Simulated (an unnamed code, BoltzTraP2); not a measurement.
# CdSe (Cadmoselite): band edges, effective masses and transport

Wanted: the gap, valleys, effective masses and constant-relaxation-time transport of CdSe (Cadmoselite).

Calculated with the unnamed code; DFT LDA, scalar-relativistic, plane waves, PAW; PAW set soft_1.

The database entry behind the starting cell differs from later determinations by our own check (inner coordinate of an old entry), so it need not match the best structure at ambient conditions.

### 1. Starting point

It takes space group P6_3mc (No. 186, hexagonal). Conventional cell: a = 4.300 Å, b = 4.300 Å, c = 7.020 Å, α = 90.00°, β = 90.00°, γ = 120.00°. Nearest to Cd lie 4 Se at 2.61 to 2.70 Å. Se has 4 Cd at 2.61 to 2.70 Å nearest. Farther neighbours and most contacts between anions are not listed.

### 2. A first look on a coarse mesh

A cheap first run: it tells metal from semiconductor and sets the mesh and the occupations of what follows.

input.yaml reads:

```yaml
crystal:
  lattice:
    - [4.3, 0.0, 0.0]
    - [-2.15, 3.723909, 0.0]
    - [0.0, 0.0, 7.02]
  atoms:
    - { symbol: Cd, position: [0.333333, 0.666667, 0.0] }
    - { symbol: Cd, position: [0.666667, 0.333333, 0.5] }
    - { symbol: Se, position: [0.333333, 0.666667, 0.385] }
    - { symbol: Se, position: [0.666667, 0.333333, 0.885] }
kpoints:
  mp_grid: { grid: [6, 6, 4] }
hamiltonian:
  xc: lda
  pseudopotentials: { kind: paw, paw: { folder: soft_1 }, xc_functional: pbe }
scf:
  occupations: { method: gaussian, width: 0.05 }
output:
  forces: true
  stress: true
  eigenvalues: true
```

Run with:

```
dft run input.yaml --threads 4 --pin off --max-ram 9216MiB --backend cpu --events-out ev --progress --plain --runs-dir out
```

Numbers of over 12 decimals in the logs are rounded to 6 here.

Log:

```text
Warning: the atoms were moved onto the symmetric positions of the space group found under crystal.symmetry.tolerance 1.0e-5 (fractional; no operation is sought that the atoms, as they stand in a round, miss by more than twice it, and no atom is moved by as much as it), and the run uses the moved positions. Before a round's move an operation carried an atom to 4.30e-6 Å from where it should land, the largest such dist [...]
Engine: dft, aarch64-unknown-linux-gnu
Pseudopotentials: kind: paw
Pseudopotential: Cd, paw, valence charge 20, recommended cutoff 420 eV (normal), soft_1/Cd.paw
Pseudopotential: Se, paw, valence charge 16, recommended cutoff 420 eV (normal), soft_1/Se.paw
Functional definition: SPW92
  exchange = slater_x
  correlation = pw_c
Crystal: 4 atoms, lattice volume = 112.410 Å³
Basis set: ecut = 420 eV, 2189 PW (Γ)
Bands: 44, of which v1, the nominal top of the filled ones, is band 36 counted from 1 (35 counted from 0)
Symmetry: 12 space group operations
Space group: P63mc (ITA 186), of the structure as read, at distance tolerance 4.8e-5 Å
k-points: 21 of 144 (time reversal used)
Non-local potential: Cd, projectors of the file, l = 0: 3, l = 1: 2, l = 2: 2, l = 3: 1
Non-local potential: Se, projectors of the file, l = 0: 2, l = 1: 2, l = 2: 3, l = 3: 1
PAW form: soft (Blöchl's): semilocal exchange-correlation on the pseudo side does not see the compensation charge
PAW frozen core: Cd, regenerated for the run's functional, and the local potential with it (the file was generated under x = pbe(κ = 0.804, μ = 0.219515), c = pbe(β = 0.066725))
PAW frozen core: Se, regenerated for the run's functional, and the local potential with it (the file was generated under x = pbe(κ = 0.804, μ = 0.219515), c = pbe(β = 0.066725))
PAW one-centre angular grid: Cd, 590 points (default); XC on 64 Gauss nodes
PAW one-centre angular grid: Se, 590 points (default); XC on 64 Gauss nodes
Initial density: superposition of atomic densities (chi_scale 0.1, normalization cell, long waves kept (reshape's long-wave potential 0.00 eV rms))
Initial wavefunctions: pseudopotential atomic-orbital guess
Functional: x = slater, c = lda
SCF iter   1: F=—  HF=-27005.578816 eV  |F-HF|=—  |Δ(HF+E_count)|=         —  Δρ=4.70e-2  dr2=2.57e0  ethr=3.10e-3  ⟨swp⟩=6.3  Hψ=3344  notcnv=0  defer=5
preconditioner: auto → Resta (q_TF=auto, 2.533 Å⁻¹)  ε∞=3.7  [insulator: Δε(μ)=0.206 eV  Ē_g=12.726 eV  σ=0.050 eV  W_gap=1.00  n_scr=34 (ndim 8)  ℏωp=21.0 eV  f_vac=0.159  D(μ)=0.01/eV (n_scr^D=0)  ε∞_Penn≈3.7]
SCF iter   2: F=—  HF=-27004.670463 eV  |F-HF|=—  |Δ(HF+E_count)|=   9.08e-1  Δρ=1.75e-2  dr2=2.56e-1  ethr=3.10e-3  ⟨swp⟩=2.6  Hψ=1579  notcnv=0  defer=64
SCF iter   3: F=—  HF=-27004.565371 eV  |F-HF|=—  |Δ(HF+E_count)|=   1.05e-1  Δρ=7.46e-3  dr2=4.27e-2  ethr=3.55e-4  ⟨swp⟩=2.7  Hψ=1687  notcnv=0  defer=45
automatic band count: iteration 3 solves 43 bands in place of 44: the levels show a gap, and the empty bands left out lie too high to hold charge; the band table lists the bands solved (type scf.n_extra_bands for more)
SCF iter   4: F=—  HF=-27004.551598 eV  |F-HF|=—  |Δ(HF+E_count)|=   1.38e-2  Δρ=9.54e-4  dr2=2.26e-3  ethr=5.93e-5  ⟨swp⟩=2.0  Hψ=1600  notcnv=0  defer=30
automatic band count: iteration 4 solves 42 bands in place of 43: the levels show a gap, and the empty bands left out lie too high to hold charge; the band table lists the bands solved (type scf.n_extra_bands for more)
SCF iter   5: F=—  HF=-27004.551326 eV  |F-HF|=—  |Δ(HF+E_count)|=   2.73e-4  Δρ=4.92e-4  dr2=3.39e-4  ethr=3.14e-6  ⟨swp⟩=2.0  Hψ=1440  notcnv=0  defer=30
SCF iter   6: F=—  HF=-27004.551303 eV  |F-HF|=—  |Δ(HF+E_count)|=   2.22e-5  Δρ=1.87e-4  dr2=6.17e-5  ethr=4.71e-7  ⟨swp⟩=2.6  Hψ=1638  notcnv=0  defer=30
SCF iter   7: F=—  HF=-27004.551365 eV  |F-HF|=—  |Δ(HF+E_count)|=   6.14e-5  Δρ=3.06e-5  dr2=1.43e-6  ethr=8.57e-8  ⟨swp⟩=2.0  Hψ=1008  notcnv=0  defer=30
SCF iter   8: F=-27004.551366 eV  HF=-27004.551366 eV  |F-HF|=2.45e-8  |Δ(HF+E_count)|=   1.04e-6  Δρ=7.14e-6  dr2=7.18e-8  ethr=1.39e-10  ⟨swp⟩=8.1  Hψ=4547  notcnv=0
SCF 1 converged in 8 iterations: F = -27004.551366 eV  dr2 = 7.18e-8
  greatest PAW one-centre occupation: 1.001 electrons in one spin orbital (limit 2), on the Cd atom at site 1 (counted from 0), in its partial waves of l = 0
SCF converged after 8 iterations
Free energy (F): -27004.551366 eV
Harris-Foulkes:  -27004.551366 eV  (|F-HF|=2.45e-8)
Internal energy: -27004.551366 eV  (E = F + TS)
E sigma→0 (E₀):  -27004.551366 eV
Fermi energy:    7.188887 eV
--- Per-component energies (eV) ---
  E_band       = -1818.722411
  E_kinetic    = 1104.470923
  E_local      = -13296.182795  (includes V_loc(G=0)·N_el)
  E_nonlocal   = -446.181197
  E_hartree    = 6449.093293
  E_xc         = -480.628650
  E_vxc        = -573.082063  (∫ρ·V_xc dr)
  E_paw        = -12018.087679  (= ΣΔE_a)
  E_vpaw       = -1505.952462  (= ΣTr[D̂ρ^β])
  E_aug_tail   = -0.000178  (compensation charges beyond the density's cutoff)
  E_ewald      = -8323.002942
  E_core_change = 5.967859  (= ΣΔE_core)
  E_smearing   = -0.000000  (= −TS)
  E_closure    = 0.000000  (closes the sum)
  Σ components = -27004.551366   (vs F -27004.551366, Δ=0.00e0)
--- Forces (eV/Å), atoms counted from 1 ---
  atom   1  Cd     0.00000000     0.00000000     0.25445164
  atom   2  Cd     0.00000000    -0.00000000     0.25445164
  atom   3  Se    -0.00000000     0.00000000    -0.25446728
  atom   4  Se    -0.00000000    -0.00000000    -0.25446728
  max |Σ_I F_I| component: 3.13e-5 eV/Å
--- Stress (GPa, compression-positive) ---
       -1.258876      -0.000000      -0.000000
       -0.000000      -1.258876      -0.000000
       -0.000000       0.000000      -2.865666
  P = ⅓ Tr σ = -1.7945 GPa (-17.945 kbar)
--- Band table (eV; the first three rows and the last of 21) ---
  k-point 0: bands = [... 32 lower, 6.2439, 6.9568, 6.9724, 6.9724, 7.4012, 8.8743, 12.7226, 12.7226, ... 2 higher]
  k-point 1: bands = [... 32 lower, 6.3431, 6.3431, 6.8575, 6.8575, 8.5034, 8.9788, 12.5097, 12.8089, ... 2 higher]
  k-point 2: bands = [... 32 lower, 6.5925, 6.5925, 6.5925, 6.5925, 9.0976, 9.0976, 12.6112, 12.6112, ... 2 higher]
  k-point 20: bands = [... 32 lower, 4.4366, 4.4366, 5.9030, 5.9030, 10.5951, 10.5951, 12.7038, 12.7038, ... 2 higher]
```

The job ended after 5.9 s (4 threads of Arm Neoverse V1, shared host; peak memory 0.4 GiB).

Numbers from this step:

```
free energy                         : -27004.5514 eV
pressure                            : -1.794 GPa
energy per atom                     : -6751.1378 eV
volume per atom                     : 28.10 Å³/atom
VBM k                               : 0, 0, 0
CBM k                               : 0, 0, 0
gap on the ground-state mesh        : 0.4288 eV
direct gap on the ground-state mesh : 0.4288 eV
```

Force by atom:

| atom | x (eV/Å) | y (eV/Å) | z (eV/Å) | size |
| --- | --- | --- | --- | --- |
| Cd1 | 0.000 | 0.000 | 0.254 | 0.254 |
| Cd2 | 0.000 | 0.000 | 0.254 | 0.254 |
| Se3 | 0.000 | 0.000 | -0.254 | 0.254 |
| Se4 | 0.000 | 0.000 | -0.254 | 0.254 |

The cell starts stretched (-1.8 GPa), and the mesh shows a gap of 0.43 eV.

### 3. The cell as tabulated

The cell keeps its given size, so that the results do not carry the functional's error in volume. The ions relax in it.

input.yaml, the sections that differ from step 2:

```yaml
kpoints:
  mp_grid: { grid: [9, 9, 6] }
scf:
  occupations: { method: gaussian, width: 0.02 }
output:
  forces: true
  stress: true
  eigenvalues: true
  populations: true
  write_density: true
  write_potential: true
  elf: true
  volumetric_format: npy
relax:
  adjacent_minimum: "off"
  f_tol: 0.001
  max_steps: 60
# crystal, hamiltonian: as in step 2
```

Log:

```text
[...]
Warning: output.stress: scf.convergence.dr2_threshold = 1e-9 eV (the default of a walk held to its f_tol) is looser than the 4e-10 eV advised for a printed stress (1e-10 eV for each atom of the cell: 4). What an SCF threshold leaves in a stress goes as its square root, and in the free energy as the threshold itself, and one threshold admits the most on a small cell: [figures from the program's tests cut] Every solve  [...]
[...]
Crystal: 4 atoms, lattice volume = 112.410 Å³
Basis set: ecut = 420 eV, 2189 PW (Γ)
Bands: 44, of which v1, the nominal top of the filled ones, is band 36 counted from 1 (35 counted from 0)
Symmetry: 12 space group operations
[...]
k-points: 48 of 486 (time reversal used)
[...]
SCF iter   1: F=—  HF=-27005.587207 eV  |F-HF|=—  |Δ(HF+E_count)|=         —  Δρ=4.70e-2  dr2=2.57e0  ethr=3.10e-3  ⟨swp⟩=6.4  Hψ=7808  notcnv=0
[...]
SCF iter   8: F=-27004.557425 eV  HF=-27004.557425 eV  |F-HF|=1.97e-8  |Δ(HF+E_count)|=   1.02e-6  Δρ=7.29e-6  dr2=7.32e-8  ethr=1.39e-10  ⟨swp⟩=12.3  Hψ=16770  notcnv=0
SCF 1 converged in 8 iterations: F = -27004.557425 eV  dr2 = 7.32e-8
[...]
relax step   1: F+E_penalty+E_count = -27004.55742514 eV  Δ(F+E_penalty+E_count) = +0.000e0 eV  max|allowed force component| = 2.534e-1 eV/Å  Δτ_max = 0.0000 Å  (8 SCF iters, dr2 threshold 1.00e-7 eV, accepted)
[...]
iter 1 solved again at ethr=1.22e-5 eV; its pass at ethr=3.10e-3 eV (dr2=8.79e-3 eV) is discarded
[...]
SCF iter   5: F=-27004.574728 eV  HF=-27004.574728 eV  |F-HF|=9.67e-8  |Δ(HF+E_count)|=   2.25e-6  Δρ=2.46e-5  dr2=7.57e-7  ethr=5.57e-9  ⟨swp⟩=14.1  Hψ=17740  notcnv=0
SCF 2 converged in 5 iterations: F = -27004.574728 eV  dr2 = 7.57e-7
[...]
relax step   2: F+E_penalty+E_count = -27004.57472795 eV  Δ(F+E_penalty+E_count) = -1.730e-2 eV  max|allowed force component| = 1.742e-2 eV/Å  Δτ_max = 0.0307 Å  (5 SCF iters, dr2 threshold 4.01e-6 eV, accepted)
SCF iter   1: F=—  HF=-27004.574785 eV  |F-HF|=—  |Δ(HF+E_count)|=         —  Δρ=2.74e-4  dr2=4.83e-5  ethr=5.90e-7  ⟨swp⟩=3.0  Hψ=4131  notcnv=0  defer=140
[...]
SCF iter   5: F=-27004.574795 eV  HF=-27004.574795 eV  |F-HF|=3.03e-9  |Δ(HF+E_count)|=   3.46e-8  Δρ=2.11e-6  dr2=6.68e-9  ethr=2.63e-11  ⟨swp⟩=12.0  Hψ=13756  notcnv=0
SCF 3 converged in 5 iterations: F = -27004.574795 eV  dr2 = 6.68e-9
relax step   3: F+E_penalty+E_count = -27004.57479453 eV  Δ(F+E_penalty+E_count) = -6.658e-5 eV  max|allowed force component| = 1.406e-3 eV/Å  Δτ_max = 0.0021 Å  (5 SCF iters, dr2 threshold 1.90e-8 eV, accepted)
SCF iter   1: F=—  HF=-27004.574795 eV  |F-HF|=—  |Δ(HF+E_count)|=         —  Δρ=1.93e-5  dr2=2.22e-7  ethr=3.70e-9  ⟨swp⟩=2.0  Hψ=3743  notcnv=0
[...]
SCF iter   4: F=-27004.574795 eV  HF=-27004.574795 eV  |F-HF|=2.58e-10  |Δ(HF+E_count)|=   2.48e-9  Δρ=4.75e-7  dr2=1.82e-10  ethr=1.39e-12  ⟨swp⟩=9.3  Hψ=11101  notcnv=0
SCF 4 converged in 4 iterations: F = -27004.574795 eV  dr2 = 1.82e-10
relax step   4: F+E_penalty+E_count = -27004.57479499 eV  Δ(F+E_penalty+E_count) = -4.556e-7 eV  max|allowed force component| = 3.004e-5 eV/Å  Δτ_max = 0.0002 Å  (4 SCF iters, accepted)
SCF converged after 4 iterations
Free energy (F): -27004.574795 eV
[...]
Internal energy: -27004.574795 eV  (E = F + TS)
E sigma→0 (E₀):  -27004.574795 eV
Fermi energy:    7.184511 eV
[...]
--- Forces (eV/Å), atoms counted from 1 ---
  atom   1  Cd     0.00000000     0.00000000    -0.00003131
  atom   2  Cd    -0.00000000    -0.00000000    -0.00003131
  atom   3  Se     0.00000000     0.00000000     0.00002876
  atom   4  Se     0.00000000    -0.00000000     0.00002876
  max |Σ_I F_I| component: 5.10e-6 eV/Å
--- Stress (GPa, compression-positive) ---
       -1.902317       0.000000      -0.000000
        0.000000      -1.902317      -0.000000
       -0.000000      -0.000000      -1.886634
  P = ⅓ Tr σ = -1.8971 GPa (-18.971 kbar)
--- Band table (eV; the first three rows and the last of 48) ---
  k-point 0: bands = [... 32 lower, 6.2132, 6.9341, 6.9895, 6.9895, 7.3788, 8.9833, 12.7230, 12.7230, ... 4 higher]
  k-point 1: bands = [... 32 lower, 6.2609, 6.2609, 6.9325, 6.9325, 8.1113, 9.0272, 12.7452, 12.7632, ... 4 higher]
  k-point 2: bands = [... 32 lower, 6.3940, 6.3940, 6.7809, 6.7809, 8.8332, 9.1289, 12.4423, 12.8957, ... 4 higher]
  k-point 47: bands = [... 32 lower, 4.4969, 4.4969, 5.8421, 5.8421, 10.5717, 10.5717, 12.6128, 12.6128, ... 4 higher]
--- Relaxed structure (4 steps of the walk, 4 accepted, 0 SCFs on fresh bases) ---
  F+E_penalty+E_count = -27004.57479499 eV   max|allowed force component| = 3.004e-5 eV/Å
  atoms:
    - { symbol: Cd, position: [0.333333, 0.666667, 0.00465702] }
    - { symbol: Cd, position: [0.666667, 0.333333, 0.504657] }
    - { symbol: Se, position: [0.333333, 0.666667, 0.380343] }
    - { symbol: Se, position: [0.666667, 0.333333, 0.880343] }
--- Löwdin populations: 4 sites ---
  site symbol       q [e]
     0     Cd     18.7928
     1     Cd     18.7928
     2     Se     17.0041
     3     Se     17.0041
  spilling = 0.005641 (of n_electrons = 72.000000)
```

It took 30 s on 4 threads; peak memory 0.51 GiB; 1.8 min of CPU time.

The steps of the relaxation:

| step | energy less that of the first step (eV) | largest force component (eV/Å) |
| --- | --- | --- |
| 1 | 0.0000 | 0.2534 |
| 2 | -0.0173 | 0.0174 |
| 3 | -0.0174 | 0.0014 |
| 4 | -0.0174 | 0.0000 |

The run keeps the 12 symmetry operations that it works with, so distortions that break them were not tested.

The atoms that moved most (Å):

| atom | dx | dy | dz | length |
| --- | --- | --- | --- | --- |
| Se4 | 0.000 | 0.000 | -0.033 | 0.033 |
| Cd1 | 0.000 | 0.000 | 0.033 | 0.033 |
| Cd2 | 0.000 | 0.000 | 0.033 | 0.033 |
| Se3 | 0.000 | 0.000 | -0.033 | 0.033 |

Final coordinates:

```cif
data_structure
_symmetry_space_group_name_H-M 'P 1'
_symmetry_Int_Tables_number 1
_cell_length_a 4.3000
_cell_length_b 4.3000
_cell_length_c 7.0200
_cell_angle_alpha 90.000
_cell_angle_beta 90.000
_cell_angle_gamma 120.000
_cell_volume 112.41
loop_
_atom_site_label
_atom_site_type_symbol
_atom_site_fract_x
_atom_site_fract_y
_atom_site_fract_z
_atom_site_occupancy
Cd1 Cd 0.33333 0.66667 0.00466 1
Cd2 Cd 0.66667 0.33333 0.50466 1
Se3 Se 0.33333 0.66667 0.38034 1
Se4 Se 0.66667 0.33333 0.88034 1
```

This step gave:

```yaml
free_energy: -27004.5748 eV
pressure: -1.897 GPa
energy_per_atom: -6751.1437 eV
gap_on_the_ground_state_mesh: 0.3892 eV
direct_gap_on_the_ground_state_mesh: 0.3892 eV
```

Valence density in the ac plane at fractional y = 0.333, with atoms of Cd and Se within 0.2 Å of it. It is the smooth field of the valence electrons, not physical close to the nuclei.

Ten steps, logarithmic in the rise over the least value, from '_' (0 e/Å³) to '@' (46 e/Å³), each cell a mean:
```
____________..::--==--::..__
____________..--**%%##==....
____________..--##@@%%==::..
____________..::++##**--..__
____________....::--::::..__
______________..........____
________________......______
______________....::....____
______________::==++==--..__
____________..==**####++::__
____________..++##%%##**::..
____________..==**####++::..
____________..::==++++--..__
______________....::::..____
____________________________
____________________________
____________________________
____________________________
____________________________
____________________________
____________________________
______________..........____
```
Columns run along a (4.3 Å), rows up along c (7.0 Å). Atoms in or near the plane, at fractional coordinates: Cd at (0.67, 0.50), Se at (0.67, 0.88).

Electrostatic potential energy in the ac plane at fractional y = 0.333, with atoms of Cd and Se within 0.2 Å of it. With pseudopotentials it is smooth inside the atoms' cores, unlike the true potential.

Ten even steps from '0' (-20 eV) to '9' (12 eV), each cell a mean:
```
88888874343368
99889863698348
99999853899447
99999863586358
99999985333479
99999998666799
99999998878899
99999987545789
99999973101368
99999851000047
99999840000037
99999851000047
99889873101268
98889986434689
99999998888899
99999999999999
99999999999999
99999999999999
99999999999999
99899999999999
98888999888999
88888987545789
```
Columns run along a (4.3 Å; values clipped at the 3rd and 97th percentile), rows up along c (7.0 Å). Atoms in or near the plane, at fractional coordinates: Cd at (0.67, 0.50), Se at (0.67, 0.88).

ELF in the ac plane at fractional y = 0.333, with atoms of Cd and Se within 0.2 Å of it. It is the smooth field of the valence electrons, not physical close to the nuclei.

Ten even steps from '0' (0.02) to '9' (0.94), each cell a mean:
```
21112478766876
31112687423787
41113687302687
31013677545777
31002578878876
10001357787764
00000123333332
00000111222111
10001112333221
12221123576421
23442124798421
35654223686421
46665212344322
56665311232212
56665321111112
45554210111012
23332100000001
11111000000000
01110000000000
11111112343311
11111235666642
11111357777764
```
Columns run along a (4.3 Å), rows up along c (7.0 Å). Atoms in or near the plane, at fractional coordinates: Cd at (0.67, 0.50), Se at (0.67, 0.88).

(Part 1 of 3 ends here.)

[Launcher and loader lines and one remark on files are left out of these logs.]

[Logs are printed without paths, hosts, clocks, repeated set-up lines and the standing remarks that a program may print on its own settings, such as how far it seeks lower states.]

[Hosts, paths, dates, database ids (printed as entryN), source tags and the programs' standing remarks are cut or masked in the printed files.]
